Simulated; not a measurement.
# hypothetical NaGdF3: which magnetic order is lowest, part 2 of 2

Does hypothetical NaGdF3 prefer parallel or opposed moments?

Plane-wave spin-polarised DFT; first run at PBEsol; each input names its own settings.

So far. Step 3 (Relaxation): Little changed from the start: no atom moved by 0.005 Å and no cell edge by 0.1 %.

### Step 4. Run 1 (ferro +)

Level of this step: PBEsol; plane-wave spin-polarised DFT, collinear, default PAW files, self-consistent single point.

The density is converged from the given moments; the state reached depends on that start.

All moments start parallel, the simplest order.

File input.yaml:

```yaml
crystal:
  lattice:
    - [4.55483842, 0.0, 0.0]
    - [0.0, 4.55483842, 0.0]
    - [0.0, 0.0, 4.55483842]
  atoms:
    - { symbol: Na, position: [0.0, 0.0, 0.0] }
    - { symbol: Gd, position: [0.5, 0.5, 0.5], spin: 7.0 }
    - { symbol: F, position: [0.5, 0.5, 0.0] }
    - { symbol: F, position: [0.5, 0.0, 0.5] }
    - { symbol: F, position: [0.0, 0.5, 0.5] }
magnetization:
  spin_polarized: true
kpoints:
  mp_grid: { grid: [6, 6, 6] }
hamiltonian:
  xc: pbesol
scf:
  occupations: { method: fermi_dirac, width: 0.1 }
checkpoint:
  write: ground.run
  compress: false
  write_wavefunctions: false
  write_every: 100000
output:
  write_density: true
  write_potential: true
  elf: true
  volumetric_format: npy
```

On the command line:

```
$ dft run input.yaml --threads 2 --pin off --max-ram 5120MiB --backend cpu --events-out ev --progress --plain --runs-dir out
```

Numbers of over 12 decimals in the logs are rounded to 6 here.

Log:

```text
[...]
Crystal: 5 atoms, lattice volume = 94.497 Å³
Basis set: ecut = 420 eV, 1839 PW (Γ)
Bands: 33, of which v1, the nominal top of the filled ones, is band 24 counted from 1 (23 counted from 0)
Symmetry: 48 space group operations
[...]
k-points: 20 of 216
[...]
Starting moments: Σ|m| = 7 μB on 1 of 5 sites
[...]
SCF iter   1: F=—  HF=-13121.989065 eV  |F-HF|=—  |Δ(HF+E_count)|=         —  Δρ=1.15e-1 (↑1.15e-1 ↓1.13e-1)  dr2=5.00e1  dr2_m=2.87e-2  M=6.557 μB ∫|m|=6.775 μB  β_m=0.30  ethr=3.10e-3  ⟨swp⟩=5.2  Hψ=5051  notcnv=0
[...]
SCF iter  15: F=-13112.155768 eV  HF=-13112.155768 eV  |F-HF|=7.29e-9  |Δ(HF+E_count)|=   4.83e-8  Δρ=3.18e-6 (↑1.12e-6 ↓3.18e-6)  dr2=1.53e-8  dr2_m=2.04e-9  M=6.709 μB ∫|m|=6.724 μB  ethr=1.28e-10  ⟨swp⟩=1.9  Hψ=4093  notcnv=0
SCF 1 converged in 15 iterations: F = -13112.155768 eV  dr2 = 1.53e-8
[...]
the search or the solves at the SCF's close seem to have found levels that the self-consistency loop had missed (the run counts 1). By its estimate they hold under 1e-12 electrons; where the run keeps them, the occupations were computed again with them
SCF converged after 15 iterations
Magnetization: 6.7092 μB (27.3546 up, 20.6454 down)
Absolute magnetization: 6.7248 μB (∫|ρ↑−ρ↓|, with the PAW one-centre terms)
[...]
Per-site moments (μB) at R_I (Å): [(-0.000459832, 1.328562), (6.515682, 0.939435), (0.00151743, 0.939435), (0.00151743, 0.939435), (0.00151743, 0.939435)]
Free energy (F): -13112.155768 eV
[...]
Internal energy: -13112.025965 eV  (E = F + TS)
E sigma→0 (E₀):  -13112.090866 eV
Entropy (-TS):   -0.129803 eV (-25.961 meV/atom)
Fermi energy:    7.838352 eV
[...]
--- Band table (eV; the first three rows and the last of 40) ---
  k-point 0 ↑: bands = [... 20 lower, 3.3440, 3.3713, 3.3713, 3.3713, 3.6233, 3.6233, 3.6233, 6.0782, ... 5 higher]
  k-point 1 ↑: bands = [... 20 lower, 3.3432, 3.3500, 3.3500, 3.3710, 3.5155, 3.6107, 3.6107, 6.3934, ... 5 higher]
  k-point 2 ↑: bands = [... 20 lower, 3.3073, 3.3073, 3.3414, 3.3705, 3.3791, 3.5931, 3.5931, 7.2039, ... 5 higher]
  k-point 19 ↓: bands = [... 20 lower, 7.9039, 8.1276, 8.1276, 8.1276, 8.1507, 8.1507, 8.1507, 9.8363, ... 5 higher]
```

Run time: 5.7 s. Hardware: 2 threads of Arm Neoverse V2, shared host; peak memory 0.44 GiB; 11 s of CPU time.

Site moment by atom:

```tsv
atom	site moment (μB)
Na1	0.00
Gd2	6.52
F3	0.00
F4	0.00
F5	0.00
```

The run ends ferromagnetic, with moments up to 6.52 μB.

Spin density in the ac plane at fractional y = 0.500, with atoms of Gd and F within 0.2 Å of it.

Ten even steps from '_' (0 e/Å³) to '@' (12 e/Å³), each cell a mean:
```
____________________________
____________________________
____________________________
____________________________
____________________________
____________--++::__________
__________..##@@++__________
__________..++##--__________
____________....____________
____________________________
____________________________
____________________________
____________________________
____________________________
```
Columns run along a (4.6 Å), rows up along c (4.6 Å). Atoms in or near the plane, at fractional coordinates: Gd at (0.50, 0.50), F at (0.50, 0.00), F at (0.00, 0.50).

Valence density in the ac plane at fractional y = 0.500, with atoms of Gd and F within 0.2 Å of it. It is the smooth field of the valence electrons, not physical close to the nuclei.

Values in e/Å³, 14 rows by 14 columns, each cell a mean:
```
 0  0  0  0  0  2  6  8  4  1  0  0  0  0
 0  0  0  0  0  1  2  2  1  0  0  0  0  0
 0  0  0  0  0  0  0  1  0  0  0  0  0  0
 0  0  0  0  0  0  1  1  1  0  0  0  0  0
 1  1  0  0  0  1  2  3  2  1  0  0  0  1
 6  3  1  0  1  3  7  9  6  2  1  0  1  4
11  6  1  0  1  5 11 13  9  3  1  1  2  8
 9  4  1  0  1  4  9 11  7  2  1  0  2  6
 2  1  0  0  1  2  4  5  3  1  0  0  1  2
 0  0  0  0  0  1  1  1  1  0  0  0  0  0
 0  0  0  0  0  0  0  0  0  0  0  0  0  0
 0  0  0  0  0  0  1  1  1  0  0  0  0  0
 0  0  0  0  0  1  4  6  3  1  0  0  0  0
 0  0  0  0  0  2  9 11  6  1  0  0  0  0
```
Columns run along a (4.6 Å), rows up along c (4.6 Å). Atoms in or near the plane, at fractional coordinates: Gd at (0.50, 0.50), F at (0.50, 0.00), F at (0.00, 0.50).

ELF in the ac plane at fractional y = 0.500, with atoms of Gd and F within 0.2 Å of it. It is the smooth field of the valence electrons, not physical close to the nuclei.

Values, 14 rows by 14 columns, each cell a mean:
```
0.06 0.05 0.05 0.20 0.55 0.78 0.75 0.69 0.79 0.72 0.42 0.10 0.04 0.05
0.05 0.04 0.03 0.10 0.35 0.63 0.75 0.76 0.72 0.53 0.24 0.05 0.03 0.04
0.12 0.08 0.04 0.04 0.09 0.20 0.30 0.32 0.26 0.16 0.06 0.03 0.05 0.10
0.46 0.36 0.16 0.04 0.07 0.20 0.32 0.35 0.28 0.14 0.05 0.06 0.24 0.42
0.75 0.67 0.39 0.08 0.25 0.60 0.75 0.77 0.71 0.47 0.14 0.16 0.53 0.72
0.76 0.79 0.59 0.14 0.45 0.80 0.79 0.74 0.82 0.71 0.28 0.26 0.72 0.79
0.56 0.75 0.66 0.18 0.54 0.83 0.56 0.34 0.74 0.77 0.35 0.32 0.76 0.69
0.67 0.78 0.63 0.17 0.50 0.82 0.69 0.56 0.79 0.75 0.32 0.30 0.75 0.75
0.80 0.75 0.48 0.11 0.34 0.72 0.82 0.83 0.80 0.60 0.20 0.20 0.63 0.78
0.59 0.49 0.24 0.05 0.12 0.34 0.50 0.54 0.45 0.25 0.07 0.09 0.35 0.55
0.23 0.17 0.07 0.03 0.05 0.11 0.17 0.18 0.14 0.08 0.04 0.04 0.10 0.20
0.06 0.04 0.03 0.07 0.24 0.48 0.63 0.66 0.59 0.39 0.16 0.04 0.03 0.05
0.05 0.04 0.04 0.17 0.49 0.75 0.78 0.75 0.79 0.67 0.36 0.08 0.04 0.05
0.07 0.05 0.06 0.23 0.59 0.80 0.67 0.56 0.76 0.75 0.46 0.12 0.05 0.06
```
Columns run along a (4.6 Å), rows up along c (4.6 Å). Atoms in or near the plane, at fractional coordinates: Gd at (0.50, 0.50), F at (0.50, 0.00), F at (0.00, 0.50).

### Step 5. Run 2 (antiferro q=(1/2,1/2,1/2) +−)

Wavevectors q are in fractions of the reciprocal vectors of the first cell as typed.

Opposed moments come next; the k mesh has the same density, so that energies compare.

This order needs a doubled cell of 10 atoms.

input.yaml, the sections that differ from step 4:

```yaml
crystal:
  lattice:
    - [9.10967684, 0.0, 0.0]
    - [4.55483842, 4.55483842, 0.0]
    - [4.55483842, 0.0, 4.55483842]
  atoms:
    - { symbol: Na, position: [0.0, 0.0, 0.0] }
    - { symbol: Na, position: [0.5, 0.0, 0.0] }
    - { symbol: Gd, position: [0.75, 0.5, 0.5], spin: 7.0 }
    - { symbol: Gd, position: [0.25, 0.5, 0.5], spin: -7.0 }
    - { symbol: F, position: [0.0, 0.5, 0.0] }
    - { symbol: F, position: [0.5, 0.5, 0.0] }
    - { symbol: F, position: [0.0, 0.0, 0.5] }
    - { symbol: F, position: [0.5, 0.0, 0.5] }
    - { symbol: F, position: [0.5, 0.5, 0.5] }
    - { symbol: F, position: [0.0, 0.5, 0.5] }
kpoints:
  mp_grid: { grid: [3, 6, 6] }
# magnetization, hamiltonian, scf, checkpoint: as in step 4
# output: removed
```

Log:

```text
[...]
Crystal: 10 atoms, lattice volume = 188.994 Å³
Basis set: ecut = 420 eV, 3695 PW (Γ)
Bands: 66, of which v1, the nominal top of the filled ones, is band 48 counted from 1 (47 counted from 0)
Symmetry: 48 space group operations
[...]
k-points: 10 of 108
[...]
Starting moments: Σ|m| = 14 μB on 2 of 10 sites
Starting magnetic order: antiferromagnet; a translation exchanges its spin sublattices: spin-degenerate at every k-point
[...]
SCF iter   1: F=—  HF=-26243.768576 eV  |F-HF|=—  |Δ(HF+E_count)|=         —  Δρ=1.13e-1 (↑1.13e-1 ↓1.13e-1)  dr2=9.94e1  dr2_m=5.47e-2  M=0.000 μB ∫|m|=13.209 μB  β_m=0.30  ethr=3.10e-3  ⟨swp⟩=5.0  Hψ=2256  notcnv=0  defer=29
[...]
SCF iter  15: F=-26224.308014 eV  HF=-26224.308015 eV  |F-HF|=3.39e-8  |Δ(HF+E_count)|=   7.26e-8  Δρ=2.98e-6 (↑2.98e-6 ↓2.98e-6)  dr2=3.93e-8  dr2_m=7.45e-9  M=0.000 μB ∫|m|=13.431 μB  ethr=4.83e-11  ⟨swp⟩=1.0  Hψ=1870  notcnv=0
SCF 1 converged in 15 iterations: F = -26224.308014 eV  dr2 = 3.93e-8
[...]
SCF converged after 15 iterations
Magnetization: 0.0000 μB (48.0000 up, 48.0000 down)
Absolute magnetization: 13.4301 μB (∫|ρ↑−ρ↓|, with the PAW one-centre terms)
[...]
Per-site moments (μB) at R_I (Å): [(-9.430290746527133e-16, 1.328562), (9.430290746527127e-16, 1.328562), (6.514977, 0.939435), (-6.514977, 0.939435), (2.47224187843158e-17, 0.939435), (-2.4722418784315724e-17, 0.939435), (7.392635498847408e-17, 0.939435), (-7.392635498847417e-17, 0.939435), (5.375710053194927e-16, 0.939435), (-3.946096390025937e-16, 0.939435)]
Free energy (F): -26224.308014 eV
[...]
Internal energy: -26224.047677 eV  (E = F + TS)
E sigma→0 (E₀):  -26224.177846 eV
Entropy (-TS):   -0.260338 eV (-26.034 meV/atom)
Fermi energy:    7.840601 eV
[...]
```

It took 8.1 s on 2 threads; peak memory 0.62 GiB.

Site moment by atom:

```tsv
atom	site moment (μB)
Na1	0.00
Na2	0.00
Gd3	6.51
Gd4	-6.51
F5	0.00
F6	0.00
F7	0.00
F8	0.00
F9	0.00
F10	0.00
```

The run ends antiferromagnetic, with moments up to 6.51 μB, 0.352 meV an atom above the first run in free energy.

### Step 6. Start 3: antiferro q=(0,1/2,1/2) +−

A self-consistent run from these starting moments shows which magnetic state they lead to.

The cell is doubled to 10 atoms to hold this order.

This run holds the same structure in another cell (a 9.110 → 4.555 Å, b 6.442 → 9.110 Å, α 60.0 → 45.0°, β 45.0 → 90.0°, γ 45.0 → 90.0°).

input.yaml, the sections that differ from step 5:

```yaml
crystal:
  lattice:
    - [4.55483842, 0.0, 0.0]
    - [0.0, 9.10967684, 0.0]
    - [0.0, 4.55483842, 4.55483842]
  atoms:
    - { symbol: Na, position: [0.0, 0.0, 0.0] }
    - { symbol: Na, position: [0.0, 0.5, 0.0] }
    - { symbol: Gd, position: [0.5, 0.0, 0.5], spin: 7.0 }
    - { symbol: Gd, position: [0.5, 0.5, 0.5], spin: -7.0 }
    - { symbol: F, position: [0.5, 0.25, 0.0] }
    - { symbol: F, position: [0.5, 0.75, 0.0] }
    - { symbol: F, position: [0.5, 0.75, 0.5] }
    - { symbol: F, position: [0.5, 0.25, 0.5] }
    - { symbol: F, position: [0.0, 0.0, 0.5] }
    - { symbol: F, position: [0.0, 0.5, 0.5] }
kpoints:
  mp_grid: { grid: [6, 3, 6] }
# magnetization, hamiltonian, scf, checkpoint: as in step 5
```

Log:

```text
[...]
Crystal: 10 atoms, lattice volume = 188.994 Å³
Basis set: ecut = 420 eV, 3691 PW (Γ)
Bands: 66, of which v1, the nominal top of the filled ones, is band 48 counted from 1 (47 counted from 0)
Symmetry: 16 space group operations
[...]
k-points: 24 of 108
[...]
Starting moments: Σ|m| = 14 μB on 2 of 10 sites
[...]
Free energy (F): -26224.309195 eV
[...]
Internal energy: -26224.048937 eV  (E = F + TS)
E sigma→0 (E₀):  -26224.179066 eV
Entropy (-TS):   -0.260258 eV (-26.026 meV/atom)
Fermi energy:    7.839774 eV
[...]
[key lines of the parts left out:]
SCF converged after 16 iterations
Magnetization: 0.0000 μB (48.0000 up, 48.0000 down)
```

It took 18 s on 2 threads; peak memory 0.74 GiB.

Site moment by atom:

```tsv
atom	site moment (μB)
Na1	0.00
Na2	0.00
Gd3	6.52
Gd4	-6.52
F5	0.00
F6	0.00
F7	0.00
F8	0.00
F9	0.00
F10	0.00
```

The run ends antiferromagnetic, with moments up to 6.52 μB, 0.234 meV an atom above the first run in free energy.

### Step 7. Start 4: antiferro q=(0,0,1/2) +−

This order needs a doubled cell of 10 atoms.

This run holds the same structure in another cell (b 9.110 → 4.555 Å, c 6.442 → 9.110 Å, α 45.0 → 90.0°).

input.yaml, the sections that differ from step 6:

```yaml
crystal:
  lattice:
    - [4.55483842, 0.0, 0.0]
    - [0.0, 4.55483842, 0.0]
    - [0.0, 0.0, 9.10967684]
  atoms:
    - { symbol: Na, position: [0.0, 0.0, 0.0] }
    - { symbol: Na, position: [0.0, 0.0, 0.5] }
    - { symbol: Gd, position: [0.5, 0.5, 0.25], spin: 7.0 }
    - { symbol: Gd, position: [0.5, 0.5, 0.75], spin: -7.0 }
    - { symbol: F, position: [0.5, 0.5, 0.0] }
    - { symbol: F, position: [0.5, 0.5, 0.5] }
    - { symbol: F, position: [0.5, 0.0, 0.25] }
    - { symbol: F, position: [0.5, 0.0, 0.75] }
    - { symbol: F, position: [0.0, 0.5, 0.25] }
    - { symbol: F, position: [0.0, 0.5, 0.75] }
kpoints:
  mp_grid: { grid: [6, 6, 3] }
# magnetization, hamiltonian, scf, checkpoint: as in step 6
```

Log:

```text
[...]
Crystal: 10 atoms, lattice volume = 188.994 Å³
Basis set: ecut = 420 eV, 3679 PW (Γ)
Bands: 66, of which v1, the nominal top of the filled ones, is band 48 counted from 1 (47 counted from 0)
Symmetry: 16 space group operations
[...]
k-points: 20 of 108
[...]
Starting moments: Σ|m| = 14 μB on 2 of 10 sites
[...]
Free energy (F): -26224.310229 eV
[...]
Internal energy: -26224.050060 eV  (E = F + TS)
E sigma→0 (E₀):  -26224.180144 eV
Entropy (-TS):   -0.260169 eV (-26.017 meV/atom)
Fermi energy:    7.838603 eV
[...]
[key lines of the parts left out:]
SCF converged after 17 iterations
Magnetization: 0.0000 μB (48.0000 up, 48.0000 down)
```

The job ended after 15 s (2 threads; peak memory 0.69 GiB; 30 s of CPU time).

The run ends antiferromagnetic, with moments up to 6.52 μB, 0.131 meV an atom above the first run in free energy.

### Step 8. Ranking

Lowest of the starts tried; no proof of the ground state. Ranking, by row:

```tsv
typed order	final state	order kept	energy over the lowest (meV an atom)	energy (meV a magnetic atom)	largest moment (μB)	net moment (μB a cell)	atoms
ferro +	ferromagnetic	yes	0	0	6.516	6.709	5
antiferro q=(0,0,1/2) +-	antiferromagnetic	yes	0.131	0.653	6.516	0	10
antiferro q=(0,1/2,1/2) +-	antiferromagnetic	yes	0.234	1.17	6.515	0	10
antiferro q=(1/2,1/2,1/2) +-	antiferromagnetic	yes	0.352	1.76	6.515	0	10
```

### Step 9. Against a Heisenberg model

Couplings from a run on the lowest state (constrained moments), for some of the shells:

```tsv
pair	distance (Å)	mean J (meV)	range within the shell (meV)
Gd–Gd	4.55	0.252	0
Gd–Gd	6.44	-1.9e-4	0
Gd–Gd	7.89	-1.0e-4	0
Gd–Gd	9.11	-4.4e-4	0
```

With E = −Σ J e·e over ordered pairs, summed pair by pair out to 10.18 Å, the orders cost (meV a magnetic atom):

```tsv
typed order	self-consistent	from the couplings
ferro +	0.0	0.0
antiferro q=(0,0,1/2) +-	0.7	1.0
antiferro q=(0,1/2,1/2) +-	1.2	2.0
antiferro q=(1/2,1/2,1/2) +-	1.8	3.0
```

### Step 10. Outcome

| Item | Value |
| --- | --- |
| lowest state found | ferromagnetic (typed ferro +) |
| largest site moment in that state | 6.52 μB |
| net moment a cell in that state | 6.71 μB |
| next state | antiferromagnetic, 0.653 meV a magnetic atom higher |

In words: Of the runs that finished, the ferromagnetic state from the start «ferro +» lies lowest, with moments up to 6.52 μB, 0.65 meV a magnetic atom below the next, an antiferromagnetic state. The two lowest states lie so close that the mesh, the functional or spin–orbit coupling could swap them. The moments on Gd change by no more than 1 % between the orders, so they keep their size. The couplings rank the orders as the self-consistent runs do; the largest miss is 1.27 meV, on an order at 1.76 meV. These are free energies at a smearing of 0.1 eV. Over both relaxations the volume changed by -13.8 %. The shortest Gd–Gd distance went from 4.79 to 4.55 Å.

Caveats: Only free energies at a smearing of 0.1 eV are compared; with states at the Fermi level the differences shift at zero width. Only the starts of this study were tried; further patterns, canted and longer-period orders are not in the ranking. Without a U the 4f levels lie too near the Fermi level, which distorts moments, couplings and any orbital moment. The 4f shell is half filled, so it carries no orbital moment to first order.

[Logs and program files are shortened in this print: banners, set-up blocks, solver, clock and traceback lines can be left out without a mark of their own.]

[Logs are printed without paths, hosts, clocks, repeated set-up lines and the standing remarks that a program may print on its own settings, such as how far it seeks lower states.]

[Hosts, paths, dates, database ids (printed as entryN), source tags and the programs' standing remarks are cut or masked in the printed files.]

[Where a cell is said to come from a database of computed structures, the database is the Materials Project.]
